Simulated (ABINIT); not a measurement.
# SnS2 (Berndtite-2T): G0W0 in ABINIT against the plane-wave cutoff

Wanted: the cheapest plane-wave cutoff that holds the gap of SnS2 (Berndtite-2T).

Calculated with ABINIT 10.8.3; PBE and many-body steps on it, plane waves.

The database entry behind the starting cell differs from later determinations by our own check (c about 0.5 % short), so it need not match the best structure at ambient conditions.

## 1. Starting point

It takes space group P-3m1 (No. 164, trigonal). The conventional cell has a = 3.639 Å, b = 3.639 Å, c = 5.868 Å, α = 90.00°, β = 90.00°, γ = 120.00°. Sn has 6 S at 2.56 Å nearest. Nearest to S lie 3 Sn at 2.56 Å. Farther neighbours and most contacts between anions are not listed.

Coordinates:

```cif
data_structure
_symmetry_space_group_name_H-M 'P 1'
_symmetry_Int_Tables_number 1
_cell_length_a 3.6390
_cell_length_b 3.6390
_cell_length_c 5.8680
_cell_angle_alpha 90.000
_cell_angle_beta 90.000
_cell_angle_gamma 120.000
_cell_volume 67.30
loop_
_atom_site_label
_atom_site_type_symbol
_atom_site_fract_x
_atom_site_fract_y
_atom_site_fract_z
_atom_site_occupancy
Sn1 Sn 0.00000 0.00000 0.00000 1
S2 S 0.33333 0.66667 0.25000 1
S3 S 0.66667 0.33333 0.75000 1
```

The cell and positions come from the Crystallography Open Database and are kept as given unless a step says otherwise.

## 2. Empty states on the mesh, 3×3×2 mesh, 453 bands

This step: ABINIT 10.8.3; DFT, PBE, plane waves, norm-conserving pseudopotentials.

The sums over transitions need many empty states on a uniform mesh; this step solves for them.

run.abi

```
acell 3*1.0 Angstrom
rprim 
  3.639000000016 -0.000000000004 0.000000000000
  -1.819500000005 3.151466444388 0.000000000000
  0.000000000000 0.000000000000 5.868000000000
ntypat 2
znucl 50 16
natom 3
typat 1 2 2
xred 
  0.000000000000 0.000000000000 0.000000000000
  0.333333333333 0.666666666667 0.250000000000
  0.666666666667 0.333333333333 0.750000000000
pp_dirpath "pseudos"
pseudos "Sn.upf, S.upf"
ecut 32
ngkpt 3 3 2
nshiftk 1
shiftk 0 0 0
kptopt 1
chksymbreak 0
irdden 1
istwfk *1
nband 453
prtvol 0
optdriver 6
gwr_task "HDIAGO"
paral_kgb 0
occopt 1
indata_prefix "in"
outdata_prefix "out"
tmpdata_prefix "tmp"
```

On the command line:

```bash
OMP_NUM_THREADS=1 mpirun -n 8 abinit run.abi > log
```

Numbers of over 12 decimals in the logs are rounded to 6 here.

The program printed:

```text
.Version 10.8.3 of ABINIT. v10.8.2 released Aug 2026.

 Symmetries : space group P-3 m 1 (#164); Bravais hP (primitive hexag.)
[... echo of the input left out ...]
== DATASET  1 ==================================================================
-   mpi_nproc: 8, omp_nthreads: 1 (-1 if OMP is not activated)

--- !DatasetInfo
iteration_state: {dtset: 1, }
dimensions: {natom: 3, nkpt: 6, mband: 453, nsppol: 1, nspinor: 1, nspden: 1, mpw: 3959, }
cutoff_energies: {ecut:  32.0, pawecutdg:  -1.0, }
[...]
Indirect band gap semiconductor
 Fundamental gap:     1.890 (eV)
   VBM:     3.772 (eV) at k: [ 0.0000E+00,  0.0000E+00,  0.0000E+00]
   CBM:     5.663 (eV) at k: [ 3.3333E-01,  0.0000E+00,  5.0000E-01]
 Direct gap:         1.952 (eV) at k: [ 0.0000E+00,  0.0000E+00,  0.0000E+00]

== END DATASET(S) ==============================================================
================================================================================

 -outvars: echo values of variables after computation  --------
           etotal      0.0000000000E+00
            nband         453
             nkpt           6
          spgroup         164
 [... the other variables as echoed above ...]

 Calculation completed.
```

Run time: 48 s. Hardware: 8 MPI ranks of Intel Xeon Platinum 8488C (Sapphire Rapids), shared host; peak memory 6.5 GiB; 6.3 min of CPU time.

Numbers from this step:

```
gap                                                           : 1.890 eV
k of the valence top                                          : 0, 0, 0
k of the conduction bottom                                    : 0.3333, 0, 0.5
least direct gap                                              : 1.952 eV
k points computed                                             : 6
lowest point of the top converged band, above the valence top : 186.7849 eV
```

On this mesh the gap is 1.890 eV.

The density comes from a self-consistent run that is not shown.

## 3. Empty states on the mesh, 3×3×2 mesh, 130 bands

run.abi, as its differences from that of step 2:

```diff
@@ -15,3 +15,3 @@
 pseudos "Sn.upf, S.upf"
-ecut 32
+ecut 19
 ngkpt 3 3 2
@@ -23,3 +23,3 @@
 istwfk *1
-nband 453
+nband 130
 prtvol 0
```

The program printed:

```text
[banner, memory and clock lines left out]
.Version 10.8.3 of ABINIT. v10.8.2 released Aug 2026.

 Symmetries : space group P-3 m 1 (#164); Bravais hP (primitive hexag.)
[... echo of the input left out ...]
== DATASET  1 ==================================================================
-   mpi_nproc: 8, omp_nthreads: 1 (-1 if OMP is not activated)

--- !DatasetInfo
iteration_state: {dtset: 1, }
dimensions: {natom: 3, nkpt: 6, mband: 130, nsppol: 1, nspinor: 1, nspden: 1, mpw: 1824, }
cutoff_energies: {ecut:  19.0, pawecutdg:  -1.0, }
[...]
Integrated=    2.6000E+01

 === KS gaps after direct diagonalization ===
 Indirect band gap semiconductor
 Fundamental gap:     1.848 (eV)
   VBM:     3.794 (eV) at k: [ 0.0000E+00,  0.0000E+00,  0.0000E+00]
   CBM:     5.642 (eV) at k: [ 3.3333E-01,  0.0000E+00,  5.0000E-01]
 Direct gap:         1.903 (eV) at k: [ 0.0000E+00,  0.0000E+00,  0.0000E+00]

== END DATASET(S) ==============================================================

 -outvars: echo values of variables after computation  --------
           etotal      0.0000000000E+00
            nband         130
             nkpt           6
          spgroup         164
 [... the other variables as echoed above ...]

 Calculation completed.
```

Elapsed: 8.4 s, on 8 MPI ranks; peak memory 1.3 GiB.

This step gave:

* gap: 1.848 eV
* k of the valence top: 0, 0, 0
* k of the conduction bottom: 0.3333, 0, 0.5
* least direct gap: 1.903 eV
* k points computed: 6
* lowest point of the top converged band, above the valence top: 71.0018 eV

On this mesh the gap is 1.848 eV.

## 4. Empty states on the mesh, 3×3×2 mesh, 130 bands

run.abi, as its differences from that of step 3:

```diff
@@ -15,3 +15,3 @@
 pseudos "Sn.upf, S.upf"
-ecut 19
+ecut 26
 ngkpt 3 3 2
```

The program printed:

```text
[banner, memory and clock lines left out]
.Version 10.8.3 of ABINIT. v10.8.2 released Aug 2026.

 Symmetries : space group P-3 m 1 (#164); Bravais hP (primitive hexag.)
[... echo of the input left out ...]
== DATASET  1 ==================================================================
-   mpi_nproc: 8, omp_nthreads: 1 (-1 if OMP is not activated)

--- !DatasetInfo
iteration_state: {dtset: 1, }
dimensions: {natom: 3, nkpt: 6, mband: 130, nsppol: 1, nspinor: 1, nspden: 1, mpw: 2910, }
cutoff_energies: {ecut:  26.0, pawecutdg:  -1.0, }
[...]
Integrated=    2.6000E+01

 === KS gaps after direct diagonalization ===
 Indirect band gap semiconductor
 Fundamental gap:     1.887 (eV)
   VBM:     3.774 (eV) at k: [ 0.0000E+00,  0.0000E+00,  0.0000E+00]
   CBM:     5.661 (eV) at k: [ 3.3333E-01,  0.0000E+00,  5.0000E-01]
 Direct gap:         1.949 (eV) at k: [ 0.0000E+00,  0.0000E+00,  0.0000E+00]

== END DATASET(S) ==============================================================

 -outvars: echo values of variables after computation  --------
           etotal      0.0000000000E+00
            nband         130
             nkpt           6
          spgroup         164
 [... the other variables as echoed above ...]

 Calculation completed.
```

The job ended after 21 s (8 MPI ranks; peak memory 3.7 GiB; 2.8 min of CPU time).

Numbers from this step:

```
gap                                                           : 1.887 eV
k of the valence top                                          : 0, 0, 0
k of the conduction bottom                                    : 0.3333, 0, 0.5
least direct gap                                              : 1.949 eV
k points computed                                             : 6
lowest point of the top converged band, above the valence top : 70.9032 eV
```

On this mesh the gap is 1.887 eV.

## 5. Empty states on the mesh, 3×3×2 mesh, 134 bands

run.abi, as its differences from that of step 4:

```diff
@@ -15,3 +15,3 @@
 pseudos "Sn.upf, S.upf"
-ecut 26
+ecut 40
 ngkpt 3 3 2
@@ -21,10 +21,10 @@
 chksymbreak 0
+iscf -2
 irdden 1
 istwfk *1
-nband 130
+nband 134
+nbdbuf 12
+tolwfr 1e-09
+nstep 60
 prtvol 0
-optdriver 6
-gwr_task "HDIAGO"
-paral_kgb 0
-occopt 1
 indata_prefix "in"
```

The program printed:

```text
.Version 10.8.3 of ABINIT. v10.8.2 released Aug 2026.

 Symmetries : space group P-3 m 1 (#164); Bravais hP (primitive hexag.)
[... echo of the input left out ...]
== DATASET  1 ==================================================================
-   mpi_nproc: 8, omp_nthreads: 1 (-1 if OMP is not activated)
-    --> not optimal distribution: autoparal keyword recommended in input file <--

--- !DatasetInfo
iteration_state: {dtset: 1, }
dimensions: {natom: 3, nkpt: 6, mband: 134, nsppol: 1, nspinor: 1, nspden: 1, mpw: 5494, }
cutoff_energies: {ecut:  40.0, pawecutdg:  -1.0, }
[...]
2.57980    2.61693    2.62290    2.62290    2.68072    2.68072    2.71688    2.73124
   2.73124    2.77165    2.77758    2.77758    2.81419    2.81419    2.86863    2.87637
   2.87916    2.87916    2.87942    2.92397    2.94296    2.95171
 prteigrs : prtvol=0 or 1, do not print more k-points.

== END DATASET(S) ==============================================================
================================================================================

 -outvars: echo values of variables after computation  --------
            nband         134
             nkpt           6
          spgroup         164
 [... the other variables as echoed above ...]

 Calculation completed.
```

The job ended after 33 s (8 MPI ranks; peak memory 0.69 GiB).

This step gave:

```yaml
gap: 1.891 eV
k_of_the_valence_top: 0, 0, 0
k_of_the_conduction_bottom: 0.3333, 0, 0.5
least_direct_gap: 1.952 eV
k_points_computed: 6
lowest_point_of_the_top_converged_band_above_the_valence_top: 70.8949 eV
```

On this mesh the gap is 1.891 eV.

## 6. Screening, 3×3×2 mesh, 122 bands, screening to 163.3 eV

The RPA dielectric matrix is built and inverted for each q.

This step: RPA screening on PBE, plane waves, norm-conserving pseudopotentials.

run.abi, as its differences from that of step 5:

```diff
@@ -15,3 +15,3 @@
 pseudos "Sn.upf, S.upf"
-ecut 40
+ecut 19
 ngkpt 3 3 2
@@ -21,10 +21,11 @@
 chksymbreak 0
-iscf -2
-irdden 1
 istwfk *1
-nband 134
-nbdbuf 12
-tolwfr 1e-09
-nstep 60
-prtvol 0
+occopt 1
+irdwfk 1
+optdriver 3
+nband 122
+ecuteps 6
+inclvkb 2
+awtr 1
+symchi 1
 indata_prefix "in"
```

The program printed:

```text
.Version 10.8.3 of ABINIT. v10.8.2 released Aug 2026.

 Symmetries : space group P-3 m 1 (#164); Bravais hP (primitive hexag.)
[... echo of the input left out ...]
== DATASET  1 ==================================================================
-   mpi_nproc: 8, omp_nthreads: 1 (-1 if OMP is not activated)

--- !DatasetInfo
iteration_state: {dtset: 1, }
dimensions: {natom: 3, nkpt: 6, mband: 122, nsppol: 1, nspinor: 1, nspden: 1, mpw: 1824, }
cutoff_energies: {ecut:  19.0, pawecutdg:  -1.0, }
electrons: {nelect:   2.60000000E+01, charge:   0.00000000E+00, occopt:   1.00000000E+00, tsmear:   1.00000000E-02, }

 SCREENING: Calculation of the susceptibility and dielectric matrices

 Based on a program developped by R.W. Godby, V. Olevano, G. Onida, and L. Reining.
 Incorporated in ABINIT by V. Olevano, G.-M. Rignanese, and M. Torrent.
.Using double precision arithmetic ; gwpc =  8

[... cell and pseudopotentials left out ...]
--------------------------------------------------------------------------------

 ==== K-mesh for the wavefunctions ====
 Number of points in the irreducible wedge :     6
[... list of points left out ...]
 Together with 12 symmetry operations and time-reversal symmetry
 yields    18 points in the full Brillouin Zone.

 ==== Q-mesh for the screening function ====
 Number of points in the irreducible wedge :     6
[... list of points left out ...]
 Together with 12 symmetry operations and time-reversal symmetry
 yields    18 points in the full Brillouin Zone.

 setmesh: FFT mesh size selected  =    20x   20x   36
          total number of points  =        14400

 vcoul_init : cutoff-mode = AUXILIARY_FUNCTION
 q-points for optical limit:   1
     1)      0.000010    0.000020    0.000030

- screening: taking advantage of time-reversal symmetry
- Maximum band index for partially occupied states nbvw = 13
- Remaining bands to be divided among processors   nbcw = 109
- Number of bands treated by each node ~13

 Number of electrons calculated from density =   26.0000; Expected =   26.0000
 average of density, n =  0.057252
 r_s =    1.6096
 omega_plasma =   23.0808 [eV]

 calculating chi0 at frequencies [eV] :
  1    0.000000E+00    0.000000E+00
  2    0.000000E+00    2.308084E+01

--------------------------------------------------------------------------------
  q-point number  1        q = ( 0.000000, 0.000000, 0.000000) [r.l.u.]
--------------------------------------------------------------------------------
[... chi0 elements left out ...]
 For q-point:  0.000010 0.000020 0.000030
  dielectric constant =  11.2937
  dielectric constant without local fields =  13.1470

  Average fulfillment of the sum rule on Im[epsilon] for q-point    1 :     81.09  [%]
[... wings left out ...]
  q-point number  2        q = ( 0.333333, 0.000000, 0.000000) [r.l.u.]
--------------------------------------------------------------------------------
[... chi0 elements left out ...]
  Average fulfillment of the sum rule on Im[epsilon] for q-point    2 :     88.70  [%]

 [... 4 further q-points ...]
```

It took 11 s on 8 MPI ranks; peak memory 0.87 GiB; 89 s of CPU time.

Numbers from this step:

| Item | Value |
| --- | --- |
| ε∞ with local fields, on this mesh, along the program's q direction | 11.29 |
| the same without local fields | 13.15 |
| plasma frequency | 23.08 eV |
| plane waves in the screening matrix | 313 |

Local fields lower ε∞ by 14 %. On a Γ-centred mesh this coarse the value itself is usually too large, while a short band sum pulls it down.

## 7. 19 Ha

This step: G0W0 on PBE, plane waves, norm-conserving pseudopotentials.

run.abi, as its differences from that of step 6:

```diff
@@ -24,8 +24,17 @@
 irdwfk 1
-optdriver 3
+optdriver 4
 nband 122
+gwcalctyp 0
+ecutsigx 19
+symsigma 1
+nkptgw 2
+kptgw 
+  0.0000000000 0.0000000000 0.0000000000
+  0.3333333333 0.0000000000 0.5000000000
+bdgw 
+  11 15
+  12 15
 ecuteps 6
-inclvkb 2
-awtr 1
-symchi 1
+irdscr 1
+ppmodel 1
 indata_prefix "in"
```

The program printed:

```text
.Version 10.8.3 of ABINIT. v10.8.2 released Aug 2026.

 Symmetries : space group P-3 m 1 (#164); Bravais hP (primitive hexag.)
[... echo of the input left out ...]
== DATASET  1 ==================================================================
-   mpi_nproc: 8, omp_nthreads: 1 (-1 if OMP is not activated)

--- !DatasetInfo
iteration_state: {dtset: 1, }
dimensions: {natom: 3, nkpt: 6, mband: 122, nsppol: 1, nspinor: 1, nspden: 1, mpw: 1824, }
cutoff_energies: {ecut:  19.0, pawecutdg:  -1.0, }
electrons: {nelect:   2.60000000E+01, charge:   0.00000000E+00, occopt:   1.00000000E+00, tsmear:   1.00000000E-02, }

 SIGMA: Calculation of the GW corrections

 Based on a program developped by R.W. Godby, V. Olevano, G. Onida, and L. Reining.
 Incorporated in ABINIT by V. Olevano, G.-M. Rignanese, and M. Torrent.
.Using double precision arithmetic ; gwpc =  8

[... cell and pseudopotentials left out ...]
--------------------------------------------------------------------------------

 ==== K-mesh for the wavefunctions ====
 Number of points in the irreducible wedge :     6
[... list of points left out ...]
 Together with 12 symmetry operations and time-reversal symmetry
 yields    18 points in the full Brillouin Zone.

 ==== Q-mesh for screening function ====
 Number of points in the irreducible wedge :     6
[... list of points left out ...]
 Together with 12 symmetry operations and time-reversal symmetry
 yields    18 points in the full Brillouin Zone.

 vcoul_init : cutoff-mode = AUXILIARY_FUNCTION
 q-points for optical limit:   1
     1)      0.000010    0.000020    0.000030
 setmesh: FFT mesh size selected  =    24x   24x   45
          total number of points  =        25920

 Number of electrons calculated from density =   26.0000; Expected =   26.0000
 average of density, n =  0.057252
 r_s =    1.6096
 omega_plasma =   23.0808 [eV]

 === KS Band Gaps ===
  >>>> For spin  1
   Minimum direct gap =   1.9033 [eV], located at k-point      :   0.0000  0.0000  0.0000
   Fundamental gap    =   1.8477 [eV], Top of valence bands at :   0.0000  0.0000  0.0000
                                       Bottom of conduction at :   0.3333  0.0000  0.5000
 SIGMA fundamental parameters:
 PLASMON POLE MODEL  1
 number of plane-waves for SigmaX                 1785
 number of plane-waves for SigmaC and W            313
 number of plane-waves for wavefunctions          1785
 number of bands                                   122
 number of independent spin polarizations            1
 number of spinorial components                      1
 number of k-points in IBZ                           6
 number of q-points in IBZ                           6
 number of symmetry operations                      12
 number of k-points in BZ                           18
 number of q-points in BZ                           18
 number of frequencies for dSigma/dE                 9
 frequency step for dSigma/dE [eV]                0.25
 number of omega for Sigma on real axis              0
 max omega for Sigma on real axis  [eV]           0.00
 zcut for avoiding poles [eV]                     0.10

 EPSILON^-1 parameters (SCR file):
 dimension of the eps^-1 matrix on file            313
 dimension of the eps^-1 matrix used               313
 number of plane-waves for wavefunctions          1785
 number of bands                                   122
 number of q-points in IBZ                           6
 number of frequencies                               2
 number of real frequencies                          1
 number of imag frequencies                          1

 matrix elements of self-energy operator (all in [eV])

 Perturbative Calculation

--- !SelfEnergy_ee
iteration_state: {dtset: 1, }
kpoint     : [   0.000,    0.000,    0.000, ]
spin       : 1
KS_gap     :    1.903
QP_gap     :    2.624
Delta_QP_KS:    0.721
data: !SigmaeeData |
     Band     E0 <VxcDFT>   SigX SigC(E0)      Z dSigC/dE  Sig(E)    E-E0       E
       11   3.431 -13.517 -15.961   2.131   0.766  -0.305 -13.756  -0.239   3.192
       12   3.431 -13.517 -15.961   2.131   0.766  -0.305 -13.756  -0.239   3.192
       13   3.794 -13.462 -16.117   2.101   0.770  -0.299 -13.888  -0.427   3.368
       14   5.698 -12.711  -8.732  -3.607   0.792  -0.262 -12.417   0.294   5.992
       15   7.433 -10.628  -6.391  -4.014   0.801  -0.248 -10.449   0.179   7.612

--- !SelfEnergy_ee
iteration_state: {dtset: 1, }
kpoint     : [   0.333,    0.000,    0.500, ]
spin       : 1
KS_gap     :    2.368
QP_gap     :    2.949
Delta_QP_KS:    0.581
data: !SigmaeeData |
     Band     E0 <VxcDFT>   SigX SigC(E0)      Z dSigC/dE  Sig(E)    E-E0       E
       12   2.735 -12.608 -15.416   2.276   0.776  -0.288 -13.021  -0.413   2.322
       13   3.274 -13.251 -15.779   2.142   0.768  -0.303 -13.547  -0.296   2.978
       14   5.642 -12.477  -8.821  -3.295   0.791  -0.265 -12.192   0.285   5.927
       15   8.770 -10.803  -6.339  -4.162   0.798  -0.253 -10.562   0.241   9.011

== END DATASET(S) ==============================================================
================================================================================

 -outvars: echo values of variables after computation  --------
           etotal      0.0000000000E+00
            nband         122
             nkpt           6
          spgroup         164
 [... the other variables as echoed above ...]

 Calculation completed.
```

Wall time 10 s (8 MPI ranks); peak memory 1 GiB; 80 s of CPU time.

This step gave:

```
G0W0 gap on the points computed              : 2.559 eV
starting gap on the mesh                     : 1.848 eV
k of the valence top                         : 0, 0, 0
k of the conduction bottom                   : 0.3333, 0, 0.5
Z at the valence top                         : 0.77
Z at the conduction bottom                   : 0.791
least direct G0W0 gap on the computed points : 2.624 eV
```

(Continued in part 2 of 2.)

[Paths, hosts, dates, memory and timing lines, banners, echoed tables and standing remarks are left out of the program output.]

[Logs are printed without paths, hosts, clocks, repeated set-up lines and the standing remarks that a program may print on its own settings, such as how far it seeks lower states.]

[Runs of the session that timed out or met a known fault of the program may be left out.]

[Hosts, paths, dates, database ids (printed as entryN), source tags and the programs' standing remarks are cut or masked in the printed files.]

[G0W0 gaps are taken among the corrected bands and points alone; a level outside them can change the order at an edge.]

[Where the unnamed code stands beside ABINIT at settings called matched, ABINIT's density can come from a denser mesh and the files from another edition; pairs whose starting gaps differed by over 0.03 eV were left out, so agreement reads better than it is.]
